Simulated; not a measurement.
All by the program, PBE, independent particles, without spin-orbit coupling, without spin polarisation; meshes and broadenings differ.

Q: Order these by Drude plasma energy along the first axis, lowest first.
A. TiSi2 (Fddd), 14.0 Å³ an atom
B. CoSi2 (Fm-3m), 12.8 Å³ an atom
C. Si2Mo (I4/mmm), 13.4 Å³ an atom
D. SiMo3 (Pm-3n), 14.6 Å³ an atom

A: C (2.29 eV), A (5.24 eV), D (5.70 eV), B (6.34 eV).

For reference: CoSi2, a metal, with a Drude term, main peak of the conductivity above 1 eV at 5.39 eV; TiSi2, a metal, with a Drude term, main peak of the conductivity above 1 eV at 5.12 eV; Si2Mo, a metal, with a Drude term, main peak of the conductivity above 1 eV at 5.76 eV; SiMo3, a metal, with a Drude term, main peak of the conductivity above 1 eV at 3.96 eV.

Measured cost of this study's runs, whether or not they are used above (PBE, cutoff 420 eV), on shared hosts:

| run | formula | atoms | k-mesh | dense mesh | hardware | wall time |
| --- | --- | --- | --- | --- | --- | --- |
| SCF and bands | CoSi2 | 3 | 7×7×7 | – | 4 threads of Intel Xeon Platinum 8375C at 2.90GHz (Ice Lake) | 1.8 s |
| SCF and optical response | CoSi2 | 3 | 10×10×10 | 12×12×12 | 4 threads of Intel Xeon Platinum 8375C at 2.90GHz (Ice Lake) | 8.8 s |
| SCF and bands | TiSi2 | 6 | 7×7×7 | – | 4 threads of Arm Neoverse V2 | 2.8 s |
| SCF and optical response | TiSi2 | 6 | 7×7×7 | 10×10×10 | 4 threads of Arm Neoverse V2 | 85 s |
| SCF and bands | Si2Mo | 3 | 10×10×10 | – | 4 threads of Arm Neoverse V1 | 2.1 s |
| SCF and optical response | Si2Mo | 3 | 14×14×14 | 20×20×20 | 4 threads of Arm Neoverse V1 | 60 s |
| SCF and bands | SiMo3 | 8 | 5×5×5 | – | 4 threads of Intel Xeon at 2.50GHz (Skylake/Cascade Lake) | 8.8 s |
| SCF and optical response | SiMo3 | 8 | 5×5×5 | 6×6×6 | 4 threads of Intel Xeon at 2.50GHz (Skylake/Cascade Lake) | 2.5 min |
